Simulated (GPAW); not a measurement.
# SnSe2: what the settings do to the optical spectrum, part 2 of 2

How far do the settings move the optical read-outs of SnSe2?

GPAW 26.7.0; DFT, LDA, plane-wave PAW (GPAW data sets), scalar-relativistic, RPA, optical limit.

So far, electronic dielectric constant ε∞, mean over x, y and z (by symmetry where fewer were run): step 4 (dielectric function, RPA) 10.7.

### Step 7. Local-field cutoff, 15 eV

Local fields come from the short-wavelength part of the response; the cutoff sets how many plane waves describe it.

Contents of df.py:

```python
from gpaw.response.df import DielectricFunction

df = DielectricFunction('full.gpw', frequencies={'type': 'nonlinear', 'domega0': 0.03, 'omega2': 8},
                        ecut=15,
                        eta=0.1,
                        nbands=51,
                        txt='df.txt')
for direction in ['z']:
    df.get_dielectric_function(xc='RPA', direction=direction, filename=f'df_{direction}.csv')
```

Run with:

```
$ OMP_NUM_THREADS=1 python df.py
```

Numbers of over 12 decimals in the logs are rounded to 6 here.

What it wrote:

```text
Using integrator: PointIntegrator
NonLinearFrequencyDescriptor(from 0.000 to 54.352 eV, 476 points)
Nonperiodic BCs:  [False False False]
Using integrator: PointIntegrator
NonLinearFrequencyDescriptor(from 0.000 to 54.352 eV, 476 points)
Nonperiodic BCs:  [False False False]

Calculating chi0 body with:
    Ground state adapter containing:
    Number of spins: 1
    Number of kpoints: 1728
    Number of irreducible kpoints: 193
    Number of completely occupied states: 13
    Number of partially occupied states: 13

    Linear response parametrization:
    q_c: [0.0, 0.0, 0.0]
[...]
Calculating chi0 optical extensions with:
    Ground state adapter containing:
    Number of spins: 1
    Number of kpoints: 1728
    Number of irreducible kpoints: 193
    Number of completely occupied states: 13
    Number of partially occupied states: 13

    Linear response parametrization:
    Number of frequency points: 476
    Planewave cutoff: 15.0
    Number of bands: 51
    Number of planewaves: 9
    Broadening (eta): 0.1
Integrating chi0 head and wings.

Symmetries of q_c:
    Direct symmetries (Uq -> q): 12
    Indirect symmetries (TUq -> q): 0
In total 12 allowed symmetries.

193 groups of equivalent kpoints. 88.831019% reduction.

Integral kind: spectral function wings
```

Elapsed: 47 s, on 1 thread of Arm Neoverse V1, shared host; peak memory 0.26 GiB.

This step gave:

```
centre of weight of the main loss peak, E along z : 18.55 eV
electronic dielectric constant ε∞ along z         : 9.998
```

The local-field cutoff is low, so local fields may not be converged.

The runs together. Im ε against photon energy; read off at these points:

| photon energy (eV) | base run | local-field cutoff, 15 eV |
| --- | --- | --- |
| 0.0 | 0 | 0 |
| 1.0 | 1.16 | 1.19 |
| 1.5 | 10.8 | 11.2 |
| 2.0 | 8.73 | 9.01 |
| 3.0 | 1.98 | 2.18 |
| 4.0 | 2.69 | 2.90 |
| 5.0 | 6.07 | 7.04 |
| 5.2 | 6.81 | 7.90 |
| 6.0 | 5.43 | 7.49 |
| 7.0 | 4.47 | 5.21 |
| 8.0 | 3.39 | 4.18 |
| 9.0 | 6.00 | 7.71 |
| 10.0 | 4.85 | 5.42 |
| 11.0 | 3.56 | 3.31 |
| 12.0 | 2.03 | 1.57 |
| 13.0 | 1.26 | 1.08 |
| 14.0 | 0.918 | 0.838 |
| 15.0 | 0.779 | 0.544 |
| 16.0 | 0.562 | 0.390 |
| 17.0 | 0.489 | 0.353 |
| 18.0 | 0.385 | 0.281 |
| 19.0 | 0.284 | 0.224 |
| 20.0 | 0.245 | 0.190 |
| 21.0 | 0.213 | 0.174 |
| 22.0 | 0.190 | 0.150 |
| 23.0 | 0.184 | 0.135 |
| 24.0 | 0.195 | 0.132 |
| 25.0 | 0.275 | 0.201 |
| 26.0 | 0.279 | 0.233 |
| 27.0 | 0.328 | 0.278 |
| 28.0 | 0.284 | 0.193 |

ε∞ along z goes from 9.29 to 10.00, at about the same cost with the bands' step included (this step alone took 47 s, against 56 s). The two runs hold different numbers of directions, so their times don't compare closely.

### Step 8. Tetrahedron sum

Tetrahedron integration interpolates energies linearly between mesh points.

Contents of df.py:

```python
from gpaw.response.df import DielectricFunction

df = DielectricFunction('full.gpw', frequencies={'type': 'nonlinear', 'domega0': 0.03, 'omega2': 8},
                        ecut=80,
                        eta=0.1,
                        nbands=51,
                        integrationmode='tetrahedron integration',
                        txt='df.txt')
for direction in ['x']:
    df.get_dielectric_function(xc='RPA', direction=direction, filename=f'df_{direction}.csv')
```

Run with:

```
$ OMP_NUM_THREADS=1 python df.py
```

What it wrote:

```text
Using integrator: TetrahedronIntegrator
NonLinearFrequencyDescriptor(from 0.000 to 54.352 eV, 476 points)
Nonperiodic BCs:  [False False False]
Using integrator: TetrahedronIntegrator
NonLinearFrequencyDescriptor(from 0.000 to 54.352 eV, 476 points)
Nonperiodic BCs:  [False False False]

Calculating chi0 body with:
    Ground state adapter containing:
    Number of spins: 1
    Number of kpoints: 1728
    Number of irreducible kpoints: 193
    Number of completely occupied states: 13
    Number of partially occupied states: 13

    Linear response parametrization:
[...]
193 groups of equivalent kpoints. 88.831019% reduction.

Calculating chi0 optical extensions with:
    Ground state adapter containing:
    Number of spins: 1
    Number of kpoints: 1728
    Number of irreducible kpoints: 193
    Number of completely occupied states: 13
    Number of partially occupied states: 13

    Linear response parametrization:
    Number of frequency points: 476
    Planewave cutoff: 80.0
    Number of bands: 51
    Number of planewaves: 135
    Broadening (eta): 0.1
Integrating chi0 head and wings.

Symmetries of q_c:
    Direct symmetries (Uq -> q): 12
    Indirect symmetries (TUq -> q): 0
In total 12 allowed symmetries.

193 groups of equivalent kpoints. 88.831019% reduction.
```

It took 87 s on 1 thread; peak memory 0.65 GiB.

Numbers from this step:

* electronic dielectric constant ε∞ along x: 11.41
* centre of weight of the strongest loss peak in the window: 17.61 eV

The tetrahedron sum gives smoother curves; where it departs from the point sum, at least one of the two isn't converged on this mesh.

The Im ε has structure finer than the step of the table below, so its rows give means over 1 eV, whole bins alone (the curve runs from 0 to 28.9 eV). Peaks (eV: height): base run 4.1: 16.9, 4.8: 15.7; tetrahedron sum 3.9: 15.3.

The runs together. Im ε against photon energy; means over each step:

| photon energy (eV) | base run | tetrahedron sum |
| --- | --- | --- |
| 1 | 1.28 | 0.950 |
| 2 | 5.58 | 5.80 |
| 3 | 9.03 | 8.48 |
| 4 | 13.4 | 14.4 |
| 5 | 12.1 | 12.6 |
| 6 | 7.91 | 8.25 |
| 7 | 4.65 | 4.83 |
| 8 | 2.94 | 2.96 |
| 9 | 3.01 | 2.95 |
| 10 | 2.09 | 2.11 |
| 11 | 1.52 | 1.53 |
| 12 | 1.08 | 1.11 |
| 13 | 0.848 | 0.880 |
| 14 | 0.808 | 0.828 |
| 15 | 0.653 | 0.671 |
| 16 | 0.487 | 0.487 |
| 17 | 0.352 | 0.357 |
| 18 | 0.311 | 0.319 |
| 19 | 0.320 | 0.318 |
| 20 | 0.272 | 0.278 |
| 21 | 0.261 | 0.262 |
| 22 | 0.231 | 0.229 |
| 23 | 0.207 | 0.210 |
| 24 | 0.198 | 0.195 |
| 25 | 0.229 | 0.231 |
| 26 | 0.277 | 0.275 |
| 27 | 0.299 | 0.303 |
| 28 | 0.224 | 0.221 |

ε∞ along x stays at 11.4 and the centre of weight of the strongest loss peak goes from 17.4 to 17.6 eV, at about the same cost with the bands' step included (this step alone took 87 s, against 56 s). The two runs hold different numbers of directions, so their times don't compare closely.

### Step 9. The ladder

Missteps, static runs and runs along another axis are left out of this table.

Times include the step that made the bands; memory is that of the last step alone.

Times are for 1 thread of Arm Neoverse V1, shared host. The series side by side:

| no. | run | electronic dielectric constant ε∞ along x | time | memory (GiB) |
| --- | --- | --- | --- | --- |
| 1 | dielectric function, RPA | 11.38 | 7 min | 0.65 |
| 2 | fewer bands | 11.27 | 6.5 min | 0.6 |
| 3 | tetrahedron sum | 11.41 | 7.5 min | 0.65 |

### Step 10. Results

* electronic dielectric constant ε∞, mean over x, y and z (by symmetry where fewer were run) (RPA): 10.7
* centre of weight of the strongest loss peak in the window, first axis: 17.4 eV

In words: ε∞, missteps apart, moves most in “local-field cutoff, 15 eV, E ∥ z” (+8 %). It changes by under 1 % in “fewer bands, E ∥ x” and “tetrahedron sum, E ∥ x”. On the mesh the gap is 0.58 eV and the least direct gap 0.88 eV, so on this mesh the band edges lie at different points. Excitons and phonon-assisted transitions are missing; LDA gaps are as a rule too small, which pulls the onset down and ε∞ up. Spin-orbit coupling is left out although heavy atoms are present. The curves end at 29 eV, about where the summed bands run out. In the base run the sum runs over mesh points 0.16 Å⁻¹ apart with no interpolation, so peaks are partly noise of the mesh; over so small a direct gap single mesh points weigh heavily, so ε∞, n and their changes from run to run can be far off.

[Machine, clock and banner lines and Python warnings are left out of the logs.]

[Logs are printed without paths, hosts, clocks, repeated set-up lines and the standing remarks that a program may print on its own settings, such as how far it seeks lower states.]

[Hosts, paths, dates, database ids (printed as entryN), source tags and the programs' standing remarks are cut or masked in the printed files.]
